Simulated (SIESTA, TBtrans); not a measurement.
# point contact of two Ag(111) tips, apexes (Ag and Ag) 2.93 Å apart as built, 3 x 3 cell (relaxed at zero bias, lead layers held): electron transport, part 2 of 2

The experiment to be met: in break junctions of the monovalent metals, Ag among them, the last plateau before tunnelling lies close to 1 G0 and is taken as a one-atom contact (Quantum properties of atomic-sized conductors (review, 2002), arXiv cond-mat/0208239). A study of how the conductance of point contact of two Ag(111) tips, apexes (Ag and Ag) 2.93 Å apart as built, 3 x 3 cell (relaxed at zero bias, lead layers held) changes with the level of theory. The current runs along the third cell vector; the first and last atoms are layers of the leads.

SIESTA 5.4.2 and TBtrans 5.4.2; PBE, numerical atomic orbitals (SZP), PseudoDojo norm-conserving files converted to PSML; other levels are named step by step (the session's first sound run).

So far, transmission at the Fermi level: step 5 (T(E) at 0 V, case PBE, SZP, periodic) 0.860. Also open channels of the lead: step 5 7.69.

## 7. Transmission at zero bias, case basis SZ

This step: PBE, numerical atomic orbitals (SZ), PseudoDojo norm-conserving files converted to PSML; Hamiltonian of the periodic cell between leads' self-energies (TBtrans 5.4.2).

Contents of TBT.fdf:

```
TS.Voltage 0 eV
TBT.HS DEV.TSHS
%block TBT.k
  4 0 0 0.0
  0 4 0 0.0
  0 0 1 0.0
%endblock TBT.k
%block TBT.Contour.line
  from -0.62 eV to 0.62 eV
  delta 0.04 eV
  method mid-rule
%endblock TBT.Contour.line
TBT.T.Bulk true
TBT.DOS.Gf true
TBT.T.Eig 5
TBT.Elecs.Eta 0.0001 eV
%include DEV.fdf
```

Run with:

```bash
$ OMP_NUM_THREADS=1 mpirun -n 8 tbtrans TBT.fdf > sz.tbt0.out
```

It took 99 s on 8 MPI ranks of Arm Neoverse V1, shared host; peak memory 0.56 GiB.

One spin. Transmission against energy, zero at the Fermi level:

energy (eV), transmission and a bar from the least value:
```
   -0.600      0.731 
   -0.560      0.738 ###
   -0.520      0.743 #####
   -0.480      0.748 ######
   -0.440      0.752 ########
   -0.400      0.756 #########
   -0.360      0.759 ###########
   -0.320      0.763 ############
   -0.280      0.766 #############
   -0.240      0.769 ##############
   -0.200      0.771 ###############
   -0.160      0.774 ################
   -0.120      0.776 #################
   -0.080      0.778 ##################
   -0.040      0.780 ###################
    0.000      0.782 ####################
    0.040      0.784 ####################
    0.080      0.786 #####################
    0.120      0.787 ######################
    0.160      0.789 ######################
    0.200      0.791 #######################
    0.240      0.792 ########################
    0.280      0.794 ########################
    0.320      0.796 #########################
    0.360      0.797 ##########################
    0.400      0.799 ##########################
    0.440      0.801 ###########################
    0.480      0.803 ############################
    0.520      0.804 ############################
    0.560      0.806 #############################
    0.600      0.809 ##############################
```

The conductance is 0.782 G0, 9.2 % under that of the case PBE, SZP, periodic. At the Fermi level one eigenchannel carries it, with T = 0.78 (means over the transverse mesh).

## 8. Self-consistent junction, 0 V, case functional LDA

This step: LDA, numerical atomic orbitals (SZP), PseudoDojo norm-conserving files converted to PSML; periodic run of the junction (SIESTA 5.4.2).

Changed here: functional LDA. The functional moves the levels of the channel against the Fermi level. The electrode was run again at this level first.

Contents of DEV.fdf:

```
SystemLabel DEV
NumberOfAtoms 71
NumberOfSpecies 1
%block ChemicalSpeciesLabel
  1 47 Ag
%endblock ChemicalSpeciesLabel
LatticeConstant 1.0 Ang
%block LatticeVectors
  8.803479 0.000000 0.000000
  4.401740 7.624037 0.000000
  0.000000 0.000000 26.650436
%endblock LatticeVectors
AtomicCoordinatesFormat Ang
%block AtomicCoordinatesAndAtomicSpecies
  0.000000 0.000000 1.198002 1
  1.467247 2.541346 1.198002 1
  2.934493 5.082691 1.198002 1
  2.934493 0.000000 1.198002 1
  4.401740 2.541346 1.198002 1
  5.868986 5.082691 1.198002 1
  5.868986 0.000000 1.198002 1
  7.336233 2.541346 1.198002 1
  8.803479 5.082691 1.198002 1
  1.467247 0.847115 3.594005 1
  2.934493 3.388461 3.594005 1
  4.401740 5.929806 3.594005 1
  4.401740 0.847115 3.594005 1
  5.868986 3.388461 3.594005 1
  7.336233 5.929806 3.594005 1
  7.336233 0.847115 3.594005 1
  8.803479 3.388461 3.594005 1
  10.270726 5.929806 3.594005 1
  2.934493 1.694230 5.990009 1
  4.401740 4.235576 5.990009 1
  5.868986 6.776922 5.990009 1
  5.868986 1.694230 5.990009 1
  7.336233 4.235576 5.990009 1
  8.803479 6.776922 5.990009 1
  8.803479 1.694230 5.990009 1
  10.270726 4.235576 5.990009 1
  11.737973 6.776922 5.990009 1
  4.478704 2.585781 8.213540 1
  7.259247 2.585716 8.213427 1
  5.868920 4.993834 8.213426 1
  5.868923 3.388425 10.521190 1
  5.868898 3.388408 13.724060 1
  4.481887 2.587618 16.038935 1
  7.255977 2.587527 16.038992 1
  5.868865 4.990085 16.038987 1
  2.934493 1.694230 18.264423 1
  4.401740 4.235576 18.264423 1
  5.868986 6.776922 18.264423 1
  5.868986 1.694230 18.264423 1
  7.336233 4.235576 18.264423 1
  8.803479 6.776922 18.264423 1
  8.803479 1.694230 18.264423 1
  10.270726 4.235576 18.264423 1
  11.737973 6.776922 18.264423 1
  0.000000 0.000000 20.660427 1
  1.467247 2.541346 20.660427 1
  2.934493 5.082691 20.660427 1
  2.934493 0.000000 20.660427 1
  4.401740 2.541346 20.660427 1
  5.868986 5.082691 20.660427 1
  5.868986 0.000000 20.660427 1
  7.336233 2.541346 20.660427 1
  8.803479 5.082691 20.660427 1
  1.467247 0.847115 23.056430 1
  2.934493 3.388461 23.056430 1
  4.401740 5.929806 23.056430 1
  4.401740 0.847115 23.056430 1
  5.868986 3.388461 23.056430 1
  7.336233 5.929806 23.056430 1
  7.336233 0.847115 23.056430 1
  8.803479 3.388461 23.056430 1
  10.270726 5.929806 23.056430 1
  2.934493 1.694230 25.452434 1
  4.401740 4.235576 25.452434 1
  5.868986 6.776922 25.452434 1
  5.868986 1.694230 25.452434 1
  7.336233 4.235576 25.452434 1
  8.803479 6.776922 25.452434 1
  8.803479 1.694230 25.452434 1
  10.270726 4.235576 25.452434 1
  11.737973 6.776922 25.452434 1
%endblock AtomicCoordinatesAndAtomicSpecies
XC.Functional LDA
XC.Authors PW92
PAO.BasisSize SZP
PAO.EnergyShift 0.01 Ry
PAO.SplitNorm 0.15
Mesh.Cutoff 250 Ry
ElectronicTemperature 300 K
Spin non-polarized
MaxSCFIterations 200
SCF.MustConverge true
SCF.DM.Tolerance 0.0001
SCF.H.Tolerance 0.001 eV
SCF.Mixer.Method Pulay
SCF.Mixer.Weight 0.05
SCF.Mixer.History 10
WriteMullikenPop 1
%block kgrid.MonkhorstPack
  3 0 0 0.0
  0 3 0 0.0
  0 0 1 0.0
%endblock kgrid.MonkhorstPack
%block TS.Elecs
  Left
  Right
%endblock TS.Elecs
%block TS.Elec.Left
  HS ELEC.TSHS
  chemical-potential Left
  semi-inf-direction -A3
  electrode-position 1
  bulk false
  Eta 0.0001 eV
  Out-of-core true
  tbt.Out-of-core false
%endblock TS.Elec.Left
%block TS.Elec.Right
  HS ELEC.TSHS
  chemical-potential Right
  semi-inf-direction +A3
  electrode-position end -1
  bulk false
  Eta 0.0001 eV
  Out-of-core true
  tbt.Out-of-core false
%endblock TS.Elec.Right
%block TS.ChemPots
  Left
  Right
%endblock TS.ChemPots
%block TS.ChemPot.Left
  mu V/2
  contour.eq
    begin
      C-Left
      T-Left
    end
%endblock TS.ChemPot.Left
%block TS.Contour.C-Left
  part circle
  from -110.0 eV + V/2 to -10 kT + V/2
  points 40
  method g-legendre
%endblock TS.Contour.C-Left
%block TS.Contour.T-Left
  part tail
  from prev to inf
  points 10
  method g-fermi
%endblock TS.Contour.T-Left
%block TS.ChemPot.Right
  mu -V/2
  contour.eq
    begin
      C-Right
      T-Right
    end
%endblock TS.ChemPot.Right
%block TS.Contour.C-Right
  part circle
  from -110.0 eV - V/2 to -10 kT - V/2
  points 40
  method g-legendre
%endblock TS.Contour.C-Right
%block TS.Contour.T-Right
  part tail
  from prev to inf
  points 10
  method g-fermi
%endblock TS.Contour.T-Right
TS.Elecs.Neglect.Principal true
TS.Contours.Eq.Pole 2.5 eV
%block TS.Contours.nEq
  neq
%endblock TS.Contours.nEq
%block TS.Contour.nEq.neq
  part line
  from -|V|/2 - 5 kT to |V|/2 + 5 kT
  delta 0.02 eV
  method mid-rule
%endblock TS.Contour.nEq.neq
SaveElectrostaticPotential true
DM.UseSaveDM true
SolutionMethod diagon
TS.HS.Save true
```

Run with:

```bash
$ OMP_NUM_THREADS=1 mpirun -n 8 siesta DEV.fdf > lda.scf0.out
```

Elapsed: 96 s, on 8 MPI ranks; peak memory 1.9 GiB.

The largest force on an atom between the electrode layers is 0.87 eV/Å; atoms there that the relaxation held count too.

## 9. Transmission at zero bias, case functional LDA

This step: LDA, numerical atomic orbitals (SZP), PseudoDojo norm-conserving files converted to PSML; Hamiltonian of the periodic cell between leads' self-energies (TBtrans 5.4.2).

TBT.fdf is that of step 7.

Run with:

```bash
$ OMP_NUM_THREADS=1 mpirun -n 8 tbtrans TBT.fdf > lda.tbt0.out
```

Wall time 3.4 min (8 MPI ranks); peak memory 0.79 GiB.

One spin. Transmission against energy, zero at the Fermi level:

energy (eV), transmission and a bar from the least value:
```
   -0.600      0.590 
   -0.560      0.615 ###
   -0.520      0.641 #####
   -0.480      0.668 ########
   -0.440      0.694 ###########
   -0.400      0.720 #############
   -0.360      0.745 ################
   -0.320      0.745 ################
   -0.280      0.742 ###############
   -0.240      0.755 #################
   -0.200      0.772 ##################
   -0.160      0.792 ####################
   -0.120      0.831 ########################
   -0.080      0.846 ##########################
   -0.040      0.843 ##########################
    0.000      0.855 ###########################
    0.040      0.867 ############################
    0.080      0.877 #############################
    0.120      0.878 #############################
    0.160      0.842 #########################
    0.200      0.801 #####################
    0.240      0.887 ##############################
    0.280      0.747 ################
    0.320      0.681 #########
    0.360      0.659 #######
    0.400      0.654 ######
    0.440      0.655 #######
    0.480      0.660 #######
    0.520      0.667 ########
    0.560      0.676 #########
    0.600      0.686 ##########
```

The conductance is 0.856 G0, 0.67 % under that of the case PBE, SZP, periodic. At the Fermi level one eigenchannel carries it, with T = 0.85 (means over the transverse mesh).

## 10. The ladder of levels

This step: transmission of one junction over levels of basis, functional and code, with cost (SIESTA post-processed).

The levels are set side by side. They share one geometry, unless a row names other leads, so they differ by the settings that each row names.

Times from shared hosts. Ladder, by row:

```
             level  program  T at E_F, sum over listed spins  conductance (G0)  r.m.s. of T(E) from the first row  core-minutes, all zero-bias steps
PBE, SZP, periodic  TBtrans                           0.8598            0.8615                                  0                              45.43
          basis SZ  TBtrans                           0.7821             0.782                            0.08764                              20.57
    functional LDA  TBtrans                           0.8554            0.8557                            0.01017                              44.55
```

1e-10 stands for smaller values and for energies where a level's lead has no channel. The transmission by energy, zero at the Fermi level:

```csv
energy (eV),"PBE, SZP, periodic",basis SZ,functional LDA
-0.600,0.603,0.731,0.590
-0.560,0.628,0.738,0.615
-0.520,0.654,0.743,0.641
-0.480,0.680,0.748,0.668
-0.440,0.706,0.752,0.694
-0.400,0.731,0.756,0.720
-0.360,0.755,0.759,0.745
-0.320,0.763,0.763,0.745
-0.280,0.753,0.766,0.742
-0.240,0.763,0.769,0.755
-0.200,0.779,0.771,0.772
-0.160,0.797,0.774,0.792
-0.120,0.824,0.776,0.831
-0.080,0.872,0.778,0.846
-0.040,0.850,0.780,0.843
0.000,0.860,0.782,0.855
0.040,0.871,0.784,0.867
0.080,0.878,0.786,0.877
0.120,0.878,0.787,0.878
0.160,0.839,0.789,0.842
0.200,0.792,0.791,0.801
0.240,0.895,0.792,0.887
0.280,0.762,0.794,0.747
0.320,0.692,0.796,0.681
0.360,0.668,0.797,0.659
0.400,0.660,0.799,0.654
0.440,0.661,0.801,0.655
0.480,0.665,0.803,0.660
0.520,0.672,0.804,0.667
0.560,0.680,0.806,0.676
0.600,0.689,0.809,0.686
```

## 11. What came out

| Property | Result |
| --- | --- |
| conductance, PBE, SZP, periodic | 0.862 G₀ |
| conductance, basis SZ | 0.782 G₀ |
| conductance, functional LDA | 0.856 G₀ |
| largest force component left on a free atom in the relaxation shown, at its settings | 0.0319 eV/Å |

In words: The conductance is 0.862 G0 by PBE, SZP, periodic and spans 0.782 (basis SZ) to 0.862 G0 (PBE, SZP, periodic) over the 3 levels of the ladder counted here; side tests aren't counted. So the choice hardly matters here. Against the experiment, the case PBE, SZP, periodic gives 0.862 G0, which is lower; 0 of the 3 cases fall between 0.9 and 1.05 G0. A histogram averages over many geometries, of which this is one. Among rungs that give a conductance the cost spans 21 to 45 core-minutes on shared hosts, where costs within about 30 % count as alike and the number of cycles enters too; among the ladder's rungs the cheapest within 10 % of the conductance by PBE, SZP, periodic is basis SZ, a match at the Fermi level that need not hold over the whole curve. The lower face lies in the electrode layer itself, so the junction's own Hamiltonian is kept there and the leads enter by their self-energies alone. The transverse mesh and the energy step were not refined, so the conductance is not shown to be converged. After the relaxation the apexes stand 3.20 Å apart. Of the session's 11 records, 2 are not shown: repeated electrode runs and relaxations, cycles of the same form as earlier ones, some side tests of settings, or summaries that rest on unsound runs.

[Logs are printed without paths, hosts, clocks, repeated set-up lines and the standing remarks that a program may print on its own settings, such as how far it seeks lower states.]

[Hosts, paths, dates, database ids (printed as entryN), source tags and the programs' standing remarks are cut or masked in the printed files.]
